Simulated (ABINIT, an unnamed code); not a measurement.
# Excitons of NaMgF3 (Pm-3m): kernels and approximations, part 3 of 3

Wanted: excitons and ε₂ of NaMgF3 (Pm-3m), with cost.

ABINIT 10.8.3.22 (patched build) and the unnamed code; LDA and many-body steps on it, plane waves. Known limits of the many-body steps: not at the basis limit; coarse k mesh; bindings not settled in the k mesh.

So far. Step 9 (Dielectric constant by perturbation theory): The field response gives a mean ε∞ of 1.97, which the model screening below takes as its input. Step 11 (Empty states on the mesh, 4×4×4 mesh, 37 bands): On this mesh the gap is 5.830 eV.

**12. Denser, shifted k mesh (4×4×4)**

This step: Bethe-Salpeter equation on LDA with a scissors shift, plane waves, norm-conserving pseudopotentials.

Input file run.abi:

```
acell 3*1.0 Angstrom
rprim 
  3.950839000000 0.000000000000 0.000000000000
  0.000000000000 3.950839000000 0.000000000000
  0.000000000000 0.000000000000 3.950839000000
ntypat 3
znucl 11 12 9
natom 5
typat 1 2 3 3 3
xred 
  0.000000000000 0.000000000000 0.000000000000
  0.500000000000 0.500000000000 0.500000000000
  0.500000000000 0.500000000000 0.000000000000
  0.500000000000 0.000000000000 0.500000000000
  0.000000000000 0.500000000000 0.500000000000
pp_dirpath "pseudos"
pseudos "Na.upf, Mg.upf, F.upf"
ecut 38
ngkpt 4 4 4
nshiftk 1
shiftk 0.11 0.21 0.31
kptopt 3
chksymbreak 0
istwfk *1
occopt 1
irdwfk 1
optdriver 99
bs_calctype 1
mbpt_sciss 4.586 eV
bs_loband 12
nband 22
bs_exchange_term 1
bs_coulomb_term 21
bs_coupling 0
bs_algorithm 2
bs_freq_mesh 0 17 0.1 eV
zcut 0.15 eV
ecuteps 3
ecutwfn 19
inclvkb 2
mdf_epsinf 1.97
irdden 1
bs_haydock_niter 300
bs_haydock_tol -0.02 0
indata_prefix "in"
outdata_prefix "out"
tmpdata_prefix "tmp"
```

Command:

```
$ abinit run.abi > log
```

Numbers of over 12 decimals in the logs are rounded to 6 here.

Output:

```text
.Version 10.8.3.22 of ABINIT. v10.8.2 released Aug 2026.

 Symmetries : space group Pm -3 m (#221); Bravais cP (primitive cubic)
[... echo of the input left out ...]
== DATASET  1 ==================================================================
-   mpi_nproc: 1, omp_nthreads: -1 (-1 if OMP is not activated)

--- !DatasetInfo
iteration_state: {dtset: 1, }
dimensions: {natom: 5, nkpt: 64, mband: 22, nsppol: 1, nspinor: 1, nspden: 1, mpw: 1666, }
cutoff_energies: {ecut:  19.0, pawecutdg:  -1.0, }
[...]
0.1000   1.3616   0.0001   1.2416   0.0000   1.3147   0.0001
   0.2000   1.3617   0.0003   1.2416   0.0001   1.3148   0.0002
[...]
0.8000   1.3645   0.0011   1.2424   0.0003   1.3166   0.0007
   0.9000   1.3652   0.0013   1.2426   0.0003   1.3171   0.0008

== END DATASET(S) ==============================================================
================================================================================

 -outvars: echo values of variables after computation  --------
           etotal      0.0000000000E+00
            nband          22
             nkpt          64
          spgroup         221
 [... the other variables as echoed above ...]

 Calculation completed.
```

Numbers from this step:

```yaml
direct_gap_of_the_transition_levels: 10.87 eV
transitions_in_the_window: 1152
coulomb_term_of_one_mesh_cell: 1.315 eV
```

The ε₂ has structure finer than the step of the table below, so its rows give means over 0.5 eV, whole bins alone (the curve runs from 0 to 16.9 eV). Peaks (eV: height): BSE 9.20: 4.33; no electron-hole interaction 12.40: 0.846, 15.70: 0.995; Kohn-Sham, no shift 7.80: 0.851, 11.10: 0.995.

Mean over the three Cartesian directions of q; broadening 0.15 eV; transition window only. Limits: finite bands, cutoff and mesh; coarse k mesh; exciton not shown settled in the k mesh. The ε₂ by photon energy; means over each step:

```
photon energy (eV)      BSE  no electron-hole interaction  Kohn-Sham, no shift
               0.5   4.3e-4                        2.0e-4               6.9e-4
               1.0   9.0e-4                        3.8e-4              0.00142
               1.5   0.0014                        5.8e-4              0.00219
               2.0  0.00190                        7.9e-4              0.00310
               2.5  0.00249                       0.00102              0.00418
               3.0  0.00318                       0.00128              0.00553
               3.5  0.00400                       0.00154              0.00731
               4.0  0.00500                       0.00184              0.00985
               4.5  0.00628                       0.00218               0.0138
               5.0  0.00799                       0.00260               0.0208
               5.5   0.0103                       0.00308               0.0382
               6.0   0.0136                       0.00364                0.152
               6.5   0.0188                       0.00435                0.371
               7.0   0.0276                       0.00525                0.532
               7.5   0.0446                       0.00641                0.743
               8.0   0.0866                       0.00800                0.779
               8.5    0.259                        0.0103                0.750
               9.0     2.16                        0.0138                0.760
               9.5     1.39                        0.0200                0.797
              10.0    0.817                        0.0342                0.819
              10.5    0.712                         0.109                0.820
              11.0    0.529                         0.352                0.950
              11.5    0.430                         0.504                0.926
              12.0    0.527                         0.701                0.869
              12.5    0.450                         0.796                0.551
              13.0    0.557                         0.750                0.281
              13.5    0.473                         0.752                0.174
              14.0    0.504                         0.791               0.0713
              14.5    0.467                         0.820               0.0544
              15.0    0.373                         0.804               0.0334
              15.5    0.241                         0.947               0.0444
              16.0    0.170                         0.924               0.0153
              16.5    0.119                         0.902              0.00873
```

**13. Empty states on the mesh, 4×4×4 mesh, 37 bands**

This step: DFT, LDA, plane waves, norm-conserving pseudopotentials.

run.abi, as its differences from that of step 12:

```diff
@@ -23,23 +23,10 @@
 chksymbreak 0
+iscf -2
+irdden 1
 istwfk *1
-occopt 1
-irdwfk 1
-optdriver 99
-bs_calctype 1
-mbpt_sciss 4.586 eV
-bs_loband 12
-nband 22
-bs_exchange_term 1
-bs_coulomb_term 21
-bs_coupling 0
-bs_algorithm 2
-bs_freq_mesh 0 17 0.1 eV
-zcut 0.15 eV
-ecuteps 3
-ecutwfn 19
-inclvkb 2
-mdf_epsinf 1.97
-irdden 1
-bs_haydock_niter 300
-bs_haydock_tol -0.02 0
+nband 37
+nbdbuf 4
+tolwfr 1e-09
+nstep 60
+prtvol 0
 indata_prefix "in"
```

Command:

```
$ abinit run.abi > log
```

Output:

```text
.Version 10.8.3.22 of ABINIT. v10.8.2 released Aug 2026.

 Symmetries : space group Pm -3 m (#221); Bravais cP (primitive cubic)
[... echo of the input left out ...]
== DATASET  1 ==================================================================
-   mpi_nproc: 1, omp_nthreads: -1 (-1 if OMP is not activated)

--- !DatasetInfo
iteration_state: {dtset: 1, }
dimensions: {natom: 5, nkpt: 64, mband: 37, nsppol: 1, nspinor: 1, nspden: 1, mpw: 4678, }
cutoff_energies: {ecut:  38.0, pawecutdg:  -1.0, }
[...]
-0.06439   -0.06189   -0.05845   -0.05830    0.17253    0.42942    0.43597    0.44244
   0.50820    0.51363    0.52292    0.54537    0.54551    0.54662    0.76002    0.76454
   0.76704    0.82342    0.85224    0.85441    0.89298
 prteigrs : prtvol=0 or 1, do not print more k-points.

== END DATASET(S) ==============================================================
================================================================================

 -outvars: echo values of variables after computation  --------
            nband          37
             nkpt          64
          spgroup         221
 [... the other variables as echoed above ...]

 Calculation completed.
```

Numbers from this step:

```
gap                                                           : 5.830 eV
k of the valence top                                          : -0.4725, -0.4475, -0.4225
k of the conduction bottom                                    : 0.0275, 0.0525, 0.0775
least direct gap                                              : 6.281 eV
k points computed                                             : 64
lowest point of the top converged band, above the valence top : 21.48 eV
```

On this mesh the gap is 5.830 eV.

**14. Denser, shifted k mesh (4×4×4)**

This step: Bethe-Salpeter equation on LDA with a scissors shift, plane waves, norm-conserving pseudopotentials.

run.abi, as its differences from that of step 13:

```diff
@@ -23,10 +23,23 @@
 chksymbreak 0
-iscf -2
+istwfk *1
+occopt 1
+irdwfk 1
+optdriver 99
+bs_calctype 1
+mbpt_sciss 4.586 eV
+bs_loband 12
+nband 22
+bs_exchange_term 1
+bs_coulomb_term 21
+bs_coupling 0
+bs_algorithm 2
+bs_freq_mesh 0 17 0.1 eV
+zcut 0.15 eV
+ecuteps 3
+ecutwfn 19
+inclvkb 2
+mdf_epsinf 1.97
 irdden 1
-istwfk *1
-nband 37
-nbdbuf 4
-tolwfr 1e-09
-nstep 60
-prtvol 0
+bs_haydock_niter 300
+bs_haydock_tol -0.02 0
 indata_prefix "in"
```

Command:

```
$ abinit run.abi > log
```

Output:

```text
.Version 10.8.3.22 of ABINIT. v10.8.2 released Aug 2026.

 Symmetries : space group Pm -3 m (#221); Bravais cP (primitive cubic)
[... echo of the input left out ...]
== DATASET  1 ==================================================================
-   mpi_nproc: 1, omp_nthreads: -1 (-1 if OMP is not activated)

--- !DatasetInfo
iteration_state: {dtset: 1, }
dimensions: {natom: 5, nkpt: 64, mband: 22, nsppol: 1, nspinor: 1, nspden: 1, mpw: 1666, }
cutoff_energies: {ecut:  19.0, pawecutdg:  -1.0, }
[...]
0.1000   1.3616   0.0001   1.2416   0.0000   1.3147   0.0001
   0.2000   1.3617   0.0003   1.2416   0.0001   1.3148   0.0002
[...]
0.8000   1.3645   0.0011   1.2424   0.0003   1.3166   0.0007
   0.9000   1.3652   0.0013   1.2426   0.0003   1.3171   0.0008

== END DATASET(S) ==============================================================
================================================================================

 -outvars: echo values of variables after computation  --------
           etotal      0.0000000000E+00
            nband          22
             nkpt          64
          spgroup         221
 [... the other variables as echoed above ...]

 Calculation completed.
```

This step gave:

```yaml
direct_gap_of_the_transition_levels: 10.87 eV
transitions_in_the_window: 1152
coulomb_term_of_one_mesh_cell: 1.315 eV
```

The ε₂ has structure finer than the step of the table below, so its rows give means over 0.5 eV, whole bins alone (the curve runs from 0 to 16.9 eV). Peaks (eV: height): BSE 9.20: 4.33; no electron-hole interaction 12.40: 0.846, 15.70: 0.995; Kohn-Sham, no shift 7.80: 0.851, 11.10: 0.995.

Mean over the three Cartesian directions of q; broadening 0.15 eV; transition window only. Limits: finite bands, cutoff and mesh; coarse k mesh; exciton not shown settled in the k mesh. The ε₂ by photon energy; means over each step:

(Unchanged from step 12.)

**15. Negative scissors**

run.abi, as its differences from that of step 14:

```diff
@@ -18,6 +18,6 @@
 ecut 38
-ngkpt 4 4 4
+ngkpt 2 2 2
 nshiftk 1
-shiftk 0.11 0.21 0.31
-kptopt 3
+shiftk 0 0 0
+kptopt 1
 chksymbreak 0
@@ -28,18 +28,15 @@
 bs_calctype 1
-mbpt_sciss 4.586 eV
-bs_loband 12
+mbpt_sciss -3.0 eV
+bs_loband 14
 nband 22
 bs_exchange_term 1
-bs_coulomb_term 21
+bs_coulomb_term 11
 bs_coupling 0
-bs_algorithm 2
-bs_freq_mesh 0 17 0.1 eV
+bs_algorithm 1
+bs_freq_mesh 0 6 0.05 eV
 zcut 0.15 eV
-ecuteps 3
+ecuteps 3.6
 ecutwfn 19
 inclvkb 2
-mdf_epsinf 1.97
-irdden 1
-bs_haydock_niter 300
-bs_haydock_tol -0.02 0
+irdscr 1
 indata_prefix "in"
```

Command:

```
$ abinit run.abi > log
```

Output:

```text
.Version 10.8.3.22 of ABINIT. v10.8.2 released Aug 2026.

 Symmetries : space group Pm -3 m (#221); Bravais cP (primitive cubic)
[... echo of the input left out ...]
== DATASET  1 ==================================================================
-   mpi_nproc: 1, omp_nthreads: -1 (-1 if OMP is not activated)

--- !DatasetInfo
iteration_state: {dtset: 1, }
dimensions: {natom: 5, nkpt: 4, mband: 22, nsppol: 1, nspinor: 1, nspden: 1, mpw: 1654, }
cutoff_energies: {ecut:  19.0, pawecutdg:  -1.0, }
electrons: {nelect:   4.00000000E+01, charge:   0.00000000E+00, occopt:   1.00000000E+00, tsmear:   1.00000000E-02, }

 Exciton: Calculation of dielectric properties by solving the Bethe-Salpeter equation
 in frequency domain and reciprocal space on a transitions basis set.
 Based on a program developed by L. Reining, V. Olevano, F. Sottile,
 S. Albrecht, and G. Onida. Incorporated in ABINIT by M. Giantomassi.

.Using double precision arithmetic ; gwpc =  8

[... cell and pseudopotentials left out ...]
--------------------------------------------------------------------------------

 ==== K-mesh for the wavefunctions ====
 Number of points in the irreducible wedge :     4
[... list of points left out ...]
 Together with 48 symmetry operations and time-reversal symmetry
 yields     8 points in the full Brillouin Zone.

 ==== Q-mesh for the screening function ====
 Number of points in the irreducible wedge :     4
[... list of points left out ...]
 Together with 48 symmetry operations and time-reversal symmetry
 yields     8 points in the full Brillouin Zone.

 vcoul_init : cutoff-mode = AUXILIARY_FUNCTION
 q-points for optical limit:   1
     1)      0.000010    0.000020    0.000030
 setmesh: FFT mesh size selected  =    24x   24x   24
[...]
average of density, n =  0.095845
 r_s =    1.3555
 omega_plasma =   29.8635 [eV]

. Writing resonant excitonic Hamiltonian on file out_BSR; file size=   0.00 [Gb].
 Direct diagonalization of the resonant excitonic Hamiltonian, Matrix size= 112
. Using LAPACK sequential version.
 Excitonic eigenvalues in eV up to n=   32
   0.59898   0.59995   0.60616   0.77744   0.78266   0.78625   2.89894   3.61300
   3.61577   3.61731   3.65486   3.65655   3.65854   3.84974   3.86545   3.87587
   3.89160   3.90049   3.92019   3.92386   4.26955   4.27092   4.30981   4.31903
   4.33467   4.34657   4.35102   4.35732   4.55780   4.56022   4.56235   4.57699

 First excitonic eigenvalue=    0.60 [eV]
 Last  excitonic eigenvalue=   10.19 [eV]

 GW  direct gap       3.11  0.00 [eV]
 EXC direct gap       0.60  0.00 [eV]
 EXC binding energy   2.51  0.00 [eV]

 Excitonic eigenvalues up to the GW energy gap [eV]
  1 (  0.60  0.00)
  2 (  0.60  0.00)
  3 (  0.61  0.00)
  4 (  0.78  0.00)
  5 (  0.78  0.00)
  6 (  0.79  0.00)
  7 (  2.90  0.00)

 Macroscopic dielectric function:
 omega [eV] <KS_RPA_nlf>  <GW_RPA_nlf>  <BSE>
   0.0000   1.4101   0.0000   1.6655   0.0000   3.8004   0.0000
   0.0500   1.4101   0.0001   1.6656   0.0006   3.8122   0.0931
   0.1000   1.4102   0.0002   1.6659   0.0012   3.8480   0.1927
[...]
0.4000   1.4112   0.0008   1.6718   0.0048   4.5841   1.6759
   0.4500   1.4115   0.0009   1.6735   0.0055   4.6569   2.3784

 Writing KS-RPA macroscopic dielectric function without local fields to file: out_RPA_NLF_MDF
 Writing GW-RPA macroscopic dielectric function without local fields to file: out_GW_NLF_MDF
 Writing EXC Macroscopic dielectric function to file: out_EXC_MDF

== END DATASET(S) ==============================================================
================================================================================

 -outvars: echo values of variables after computation  --------
           etotal      0.0000000000E+00
            nband          22
             nkpt           4
          spgroup         221
 [... the other variables as echoed above ...]

 Calculation completed.
```

The run ended normally, though the input holds a fault or crude settings.

The fault put into this input: negative scissors.

**16. The runs together**

```
                                   run   mesh  transitions  broadening (eV)  direct gap (eV)  lowest state (eV)  binding (eV)  mesh cell's term (eV)  tallest peak (eV)  height
                              excitons  2×2×2          144             0.15           10.692              8.177         2.515                  2.682               8.20    4.93
            triplet (no exchange term)  2×2×2          144             0.15           10.692              8.134         2.559                  2.682                  -       -
                   beyond Tamm-Dancoff  2×2×2          144             0.15           10.692              8.180         2.512                  2.682               8.20    4.90
RPA with local fields (no direct term)  2×2×2          144             0.15           10.692                  -             -                      -              14.20    3.70
                       model screening  2×2×2          144             0.15           10.692                  -             -                  2.631               8.20    4.48
        denser, shifted k mesh (4×4×4)  4×4×4         1152             0.15           10.867                  -             -                  1.315               9.20    4.33
        denser, shifted k mesh (4×4×4)  4×4×4         1152             0.15           10.867                  -             -                  1.315               9.20    4.33
```

**17. Results**

```yaml
excitons: lowest state 8.177 eV (not settled in the k mesh)
triplet_no_exchange_term: lowest state 8.134 eV (not settled in the k mesh)
beyond_tamm_dancoff: lowest state 8.180 eV (not settled in the k mesh)
rpa_with_local_fields_no_direct_term: tallest peak 14.2 eV
model_screening: tallest peak 8.2 eV
denser_shifted_k_mesh_4x4x4: tallest peak 9.2 eV
denser_shifted_k_mesh_4x4x4: tallest peak 9.2 eV
```

**Reading.** On the 2×2×2 mesh the lowest exciton lies at 8.177 eV, 2.515 eV below the direct gap; one cell of the mesh carries a screened Coulomb term of 2.68 eV, so this binding is not shown settled. Triplet (no exchange term), against «excitons (2×2×2)»: the lowest state moves by −0.044 eV (keys changed: bs_exchange_term and bs_freq_mesh). Triplets are dark. Beyond Tamm-Dancoff, against «excitons (2×2×2)»: the lowest state stays within 0.01 eV (keys changed: bs_coupling and bs_freq_mesh). RPA with local fields (no direct term), against «excitons (2×2×2)»: the tallest peak goes from 8.20 eV to 14.20 eV (keys changed: bs_coulomb_term, bs_algorithm, bs_haydock_niter and bs_haydock_tol). Model screening, against «excitons (2×2×2)»: the tallest peak stays (keys changed: bs_coulomb_term, bs_algorithm, irdscr, mdf_epsinf, irdden, bs_haydock_niter and bs_haydock_tol). Denser, shifted k mesh (4×4×4), against «model screening (2×2×2)»: the tallest peak goes from 8.20 eV to 9.20 eV (keys changed: ngkpt, shiftk, kptopt and ecuteps). Denser, shifted k mesh (4×4×4), against «denser, shifted k mesh (4×4×4)»: the tallest peak stays. For «beyond Tamm-Dancoff» the program prints the energy to 0.01 eV alone, so further digits and smaller shifts mean nothing. A rigid shift treats all transitions alike. In the G0W0 table the openings from the upper filled bands to the empty bands at the same k run from +4.63 to +5.65 eV (median +5.20), where the shift is +4.59 eV, so peaks stand off by such differences. Lines within a few meV of each other can be one level split by numerical noise, or distinct levels. Screening is static and electronic alone, and only transitions inside the band window count. The 2×2×2 mesh is coarse for this cell, which bears on the long-range parts of exchange and screening.

[Paths, hosts, dates, memory and timing lines, banners, echoed tables and standing remarks are left out of the program output.]

[Logs are printed without paths, hosts, clocks, repeated set-up lines and the standing remarks that a program may print on its own settings, such as how far it seeks lower states.]

[Runs of the session that timed out or met a known fault of the program may be left out.]

[Hosts, paths, dates, database ids (printed as entryN), source tags and the programs' standing remarks are cut or masked in the printed files.]

[G0W0 gaps are taken among the corrected bands and points alone; a level outside them can change the order at an edge.]

[Where the unnamed code stands beside ABINIT at settings called matched, ABINIT's density can come from a denser mesh and the files from another edition; pairs whose starting gaps differed by over 0.03 eV were left out, so agreement reads better than it is.]
